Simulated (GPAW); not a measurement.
# ZnSe (Stilleite): converging an optical spectrum

Aim: the k-mesh of the sum at mesh points that the static response and the spectrum of ZnSe (Stilleite) need.

Program: GPAW 26.7.0. Level of theory: DFT, PBE, plane-wave PAW (GPAW data sets), scalar-relativistic, RPA, optical limit. Results are calculated unless marked as measured.

### Step 1. Set-up

The structure is cubic, space group F-43m (No. 216). Conventional cell: a = 5.668 Å, b = 5.668 Å, c = 5.668 Å, α = 90.00°, β = 90.00°, γ = 90.00°. Nearest to Se lie 4 Zn at 2.45 Å. Nearest to Zn lie 4 Se at 2.45 Å. Farther neighbours and most contacts between anions are not listed.

### Step 2. Ground state

First the ground state: is it a metal or has it a gap?

File gs.py:

```python
from ase import Atoms
from ase.dft.bandgap import bandgap
from gpaw import GPAW, PW, FermiDirac

atoms = Atoms(['Se', 'Zn'],
              cell=[[0.000000000000, 2.833800000000, 2.833800000000],
                    [2.833800000000, 0.000000000000, 2.833800000000],
                    [2.833800000000, 2.833800000000, 0.000000000000]],
              scaled_positions=[[0.750000000000, 0.750000000000, 0.750000000000],
                                [0.000000000000, 0.000000000000, 0.000000000000]],
              pbc=[True, True, True])
atoms.calc = GPAW(mode=PW(550), xc='PBE', kpts={'size': (7, 7, 7), 'gamma': True},
                  occupations=FermiDirac(0.05), maxiter=150, txt='gs.txt')
print('energy (eV)', atoms.get_potential_energy())
print('Fermi level (eV)', atoms.calc.get_fermi_level())
print('valence electrons', atoms.calc.get_number_of_electrons())
print('gap (eV)', bandgap(atoms.calc, output=None)[0])
print('direct gap (eV)', bandgap(atoms.calc, direct=True, output=None)[0])
atoms.calc.write('gs.gpw')
```

Launch:

```bash
> OMP_NUM_THREADS=1 python gs.py
```

Numbers of over 12 decimals in the logs are rounded to 6 here.

What it wrote:

```text
__  _  _
 | _ |_)|_||  |
 |__||  | ||/\| - 26.7.0

Versions:
  Python: 3.12.14
  ASE:    3.29.0
  Numpy:  2.5.5
  Scipy:  1.18.1
  Libxc:  7.0.0

Input parameters:
  mode=PW(ecut=550.0),
  kpts=MonkhorstPack(size=(7, 7, 7), gamma=True),
  maxiter=150,
  occupations=Occupations(name='fermi-dirac', width=0.05, fixmagmom=False),
  xc=XC(name='PBE')

Diagonalizing LCAO Hamiltonian
Converting LCAO to pw mode

[...]
|          1 |        -2.644 |     2.000 |
|          2 |        -2.644 |     2.000 |
[...]
|         11 |         9.684 |     0.000 |
|         12 |         9.684 |     0.000 |

Gap: 1.298 eV
Transition (v -> c):
  (s=0, k=0, n=8, [0.00, 0.00, 0.00]) -> (s=0, k=0, n=9, [0.00, 0.00, 0.00])
No difference between direct/indirect transitions

--- standard output ---
energy (eV) -6.098843
Fermi level (eV) 4.552004
valence electrons 18.0
gap (eV) 1.297815
direct gap (eV) 1.297815
[key lines of the parts left out:]
Converged in 10 steps
Free energy:      -6.098843
dipole moment: (-7.090627, -7.090627, -7.090627)  # |e|*Ang
```

Wall time 11 s (1 thread of Arm Neoverse V1, shared host); peak memory 0.15 GiB.

There is a gap, 1.30 eV on this mesh (points off the mesh can give less), so no carriers' term is needed.

### Step 3. Bands for the response

The response needs many more empty bands than the density does.

File nscf.py:

```python
from ase.dft.bandgap import bandgap
from gpaw import GPAW, FermiDirac

calc = GPAW('gs.gpw').fixed_density(kpts={'size': (13, 13, 13), 'gamma': True}, nbands=42, convergence={'bands': 36},
                                    occupations=FermiDirac(0.001), txt='nscf.txt')
print('gap (eV)', bandgap(calc, output=None)[0])
print('direct gap (eV)', bandgap(calc, direct=True, output=None)[0])
print('top band over the Fermi level (eV)', min(calc.get_eigenvalues(kpt=k)[35] for k in range(len(calc.get_ibz_k_points()))) - calc.get_fermi_level())
calc.write('full.gpw', mode='all')
```

Launch:

```bash
> OMP_NUM_THREADS=1 python nscf.py
```

What it wrote:

```text
Diagonalizing LCAO Hamiltonian
Converting LCAO to pw mode
convergence criteria:
- Maximum integral of absolute [eigenst]ate change: 4e-08 eV^2 / valence electron
maximum number of iterations: 150

SCF iterations
|iter     |      energy | eigst |  dens |
|iter:   1||             | +3.79 |       |
|iter:   2||             | +2.69 |       |
|iter:   3||             | +2.02 |       |
[...]
|iter:  25||             | -6.91 |       |
|iter:  26||             | -7.19 |       |
|iter:  27||             | -7.47c|       |
SCF steps: 27
  __  _  _
 | _ |_)|_||  |
 |__||  | ||/\| - 26.7.0

Versions:
  Python: 3.12.14
  ASE:    3.29.0
  Numpy:  2.5.5
  Scipy:  1.18.1
  Libxc:  7.0.0

Input parameters:
  mode=PW(ecut=550.0),
  convergence={'bands': 36},
  gpts=array([24, 24, 24]),
  kpts=MonkhorstPack(size=(13, 13, 13), gamma=True),
  maxiter=150,
  nbands=42,
  occupations=Occupations(name='fermi-dirac', width=0.001, fixmagmom=False),
  parallel={},
  xc=XC(name='PBE')

--- standard output ---
gap (eV) 1.297815
direct gap (eV) 1.297815
top band over the Fermi level (eV) 33.928757
```

The job ended after 3.8 min (1 thread; peak memory 0.25 GiB).

### Step 4. Dielectric function, RPA

Transitions between filled and empty bands, summed over the zone, give the optical response, so mesh, band count and broadening shape it.

The induced potential is part of this response.

File df.py:

```python
from gpaw.response.df import DielectricFunction

df = DielectricFunction('full.gpw', frequencies={'type': 'nonlinear', 'domega0': 0.03, 'omega2': 8},
                        ecut=70,
                        eta=0.12,
                        nbands=36,
                        txt='df.txt')
for direction in ['x']:
    df.get_dielectric_function(xc='RPA', direction=direction, filename=f'df_{direction}.csv')
```

Launch:

```bash
> OMP_NUM_THREADS=1 python df.py
```

What it wrote:

```text
Using integrator: PointIntegrator
NonLinearFrequencyDescriptor(from 0.000 to 53.489 eV, 474 points)
Nonperiodic BCs:  [False False False]
Using integrator: PointIntegrator
NonLinearFrequencyDescriptor(from 0.000 to 53.489 eV, 474 points)
Nonperiodic BCs:  [False False False]

Calculating chi0 body with:
    Ground state adapter containing:
    Number of spins: 1
    Number of kpoints: 2197
    Number of irreducible kpoints: 84
    Number of completely occupied states: 9
    Number of partially occupied states: 9

    Linear response parametrization:
    q_c: [0.0, 0.0, 0.0]
[...]
Calculating chi0 optical extensions with:
    Ground state adapter containing:
    Number of spins: 1
    Number of kpoints: 2197
    Number of irreducible kpoints: 84
    Number of completely occupied states: 9
    Number of partially occupied states: 9

    Linear response parametrization:
    Number of frequency points: 474
    Planewave cutoff: 70.0
    Number of bands: 36
    Number of planewaves: 59
    Broadening (eta): 0.12
Integrating chi0 head and wings.

Symmetries of q_c:
    Direct symmetries (Uq -> q): 24
    Indirect symmetries (TUq -> q): 24
In total 48 allowed symmetries.

84 groups of equivalent kpoints. 96.176604% reduction.

Integral kind: spectral function wings
```

Run time: 16 s. Hardware: 1 thread; peak memory 0.3 GiB.

The Im ε, E ∥ x has structure finer than the step of the table below, so its rows give means over 0.5 eV, whole bins alone (the curve runs from 0 to 14.0 eV). Peaks (eV: height): 3.89: 7.13, 5.37: 13.6, 5.82: 12.0, 7.10: 6.78.

Sum at mesh points, not converged in k; values under the direct gap are tails of Lorentzian lines. Table of Im ε, E ∥ x by photon energy; means over each step:

photon energy (eV), Im ε, E ∥ x and a bar:
```
      0.5        0.1 
      1.0        0.3 #
      1.5        0.7 ##
      2.0        1.5 ####
      2.5        1.8 #####
      3.0        3.2 ########
      3.5        5.4 ##############
      4.0        6.5 #################
      4.5        5.7 ###############
      5.0        6.7 #################
      5.5       11.4 ##############################
      6.0        8.7 #######################
      6.5        4.7 ############
      7.0        6.3 ################
      7.5        5.4 ##############
      8.0        4.6 ############
      8.5        3.5 #########
      9.0        3.1 ########
      9.5        2.2 ######
     10.0        2.1 #####
     10.5        2.0 #####
     11.0        1.7 ####
     11.5        1.4 ###
     12.0        1.4 ###
     12.5        1.2 ###
     13.0        1.0 ##
     13.5        0.8 ##
```

### Step 5. K-mesh of the sum at mesh points

A plain sum over mesh points converges slowly, because sharp features of the joint density of states are sampled at few places.

df.py is that of step 4.

Each run of this series follows a band step on its own mesh, and only the first axis is run.

| k-mesh of the sum at mesh points | electronic dielectric constant ε∞, mean over x, y and z (by symmetry where fewer were run) | against the last (%) | curve against the last (%) | time | memory (GiB) |
| --- | --- | --- | --- | --- | --- |
| 5×5×5 | 9.911 | +46.21 | 61.8 | 38 s | 0.29 |
| 6×6×6 | 8.421 | +24.22 | 38.2 | 56 s | 0.29 |
| 8×8×8 | 7.299 | +7.67 | 27.2 | 90 s | 0.3 |
| 9×9×9 | 7.087 | +4.55 | 20.8 | 1.8 min | 0.3 |
| 11×11×11 | 6.893 | +1.68 | 15.0 | 2.8 min | 0.3 |
| 13×13×13 | 6.822 | +0.63 | 11.0 | 4 min | 0.3 |
| 15×15×15 | 6.791 | +0.18 | 10.1 | 5.7 min | 0.31 |
| 17×17×17 | 6.779 | +0.00 | 0.0 | 8 min | 0.31 |

The curve's departure is the area between Im ε of a run and of the last, over the area under the last, as far as both reach. Times are for 1 thread of Arm Neoverse V1, shared host, the bands' step included.

The Im ε has structure finer than the step of the table below, so its rows give means over 0.25 eV, whole bins alone (the curve runs from 0 to 14.0 eV). Peaks (eV: height): 5×5×5 1.314: 14.3, 3.058: 15.1, 3.426: 15.2, 4.516: 8.86, 5.221: 24.8, 7.323: 9.43, 8.767: 6.11; 11×11×11 2.058: 2.79, 3.385: 7.63, 4.024: 8.29, 5.367: 11.7, 7.554: 6.60; 17×17×17 3.721: 7.05, 5.615: 13.0.

The runs together. The Im ε by photon energy; means over each step:

| photon energy (eV) | 5×5×5 | 11×11×11 | 17×17×17 |
| --- | --- | --- | --- |
| 0.25 | 0.124 | 0.0285 | 0.0233 |
| 0.50 | 0.307 | 0.0642 | 0.0504 |
| 0.75 | 0.715 | 0.125 | 0.0892 |
| 1.00 | 2.39 | 0.317 | 0.175 |
| 1.25 | 10.7 | 1.14 | 0.472 |
| 1.50 | 5.01 | 0.680 | 0.656 |
| 1.75 | 1.29 | 0.640 | 1.30 |
| 2.00 | 0.772 | 2.07 | 1.28 |
| 2.25 | 0.781 | 1.51 | 1.65 |
| 2.50 | 1.19 | 1.76 | 2.05 |
| 2.75 | 3.14 | 2.34 | 1.99 |
| 3.00 | 11.8 | 2.70 | 3.09 |
| 3.25 | 10.6 | 5.03 | 4.03 |
| 3.50 | 10.6 | 5.53 | 5.90 |
| 3.75 | 2.81 | 4.99 | 6.84 |
| 4.00 | 1.75 | 7.66 | 6.09 |
| 4.25 | 2.95 | 5.72 | 5.52 |
| 4.50 | 7.60 | 5.11 | 5.58 |
| 4.75 | 5.21 | 6.33 | 6.14 |
| 5.00 | 12.1 | 7.21 | 6.20 |
| 5.25 | 23.1 | 9.28 | 9.91 |
| 5.50 | 12.6 | 10.4 | 12.7 |
| 5.75 | 6.75 | 10.5 | 10.2 |
| 6.00 | 2.93 | 10.2 | 7.14 |
| 6.25 | 1.92 | 6.61 | 6.50 |
| 6.50 | 2.61 | 4.46 | 5.75 |
| 6.75 | 4.16 | 4.18 | 4.93 |
| 7.00 | 5.21 | 5.78 | 5.49 |
| 7.25 | 8.52 | 5.76 | 6.01 |
| 7.50 | 5.22 | 6.13 | 5.96 |
| 7.75 | 3.03 | 5.43 | 5.07 |
| 8.00 | 3.92 | 4.34 | 4.06 |
| 8.25 | 3.87 | 4.02 | 4.35 |
| 8.50 | 4.12 | 3.69 | 3.83 |
| 8.75 | 5.60 | 3.30 | 2.98 |
| 9.00 | 3.11 | 2.89 | 3.07 |
| 9.25 | 2.61 | 2.33 | 2.67 |
| 9.50 | 3.08 | 2.48 | 2.17 |
| 9.75 | 3.32 | 2.12 | 2.06 |
| 10.00 | 2.90 | 1.97 | 2.09 |
| 10.25 | 2.11 | 2.23 | 2.12 |
| 10.50 | 1.41 | 1.98 | 2.01 |
| 10.75 | 1.98 | 1.83 | 1.88 |
| 11.00 | 1.30 | 1.53 | 1.51 |
| 11.25 | 1.05 | 1.45 | 1.43 |
| 11.50 | 1.33 | 1.34 | 1.48 |
| 11.75 | 1.00 | 1.46 | 1.46 |
| 12.00 | 0.693 | 1.51 | 1.31 |
| 12.25 | 0.899 | 1.26 | 1.22 |
| 12.50 | 0.978 | 1.09 | 1.13 |
| 12.75 | 1.39 | 1.01 | 1.06 |
| 13.00 | 1.73 | 0.956 | 1.02 |
| 13.25 | 1.32 | 0.946 | 0.922 |
| 13.50 | 0.612 | 0.796 | 0.832 |
| 13.75 | 0.415 | 0.823 | 0.791 |

From 13×13×13 on, the result stays within 1 % of the last run, at 51 % of its time. The curve still moves by 10 % between the last two runs.

### Step 6. Results

```json
{"k-mesh of the sum at mesh points": "13×13×13 (6.822, 4 min)"}
```

What this shows: Settings that hold the static response within 1 %: k-mesh of the sum at mesh points: 13×13×13. The cheapest run is off by 46.2 %. The other settings weren't varied here. Convergence concerns the numerics only. Excitons and phonon-assisted transitions are missing; PBE gaps are as a rule too small, which pulls the onset down and ε∞ up. In this version of GPAW the matrix elements of the optical limit are incomplete, which can lower ε − 1 by up to a tenth where first-row anions or d states rule, and shift it by more in d metals. In the base run the sum runs over mesh points 0.15 Å⁻¹ apart with no interpolation, so peaks are partly noise of the mesh; over so small a direct gap single mesh points weigh heavily, so ε∞, n and their changes from run to run can be far off.

[Machine, clock and banner lines and Python warnings are left out of the logs.]

[Logs are printed without paths, hosts, clocks, repeated set-up lines and the standing remarks that a program may print on its own settings, such as how far it seeks lower states.]

[Hosts, paths, dates, database ids (printed as entryN), source tags and the programs' standing remarks are cut or masked in the printed files.]
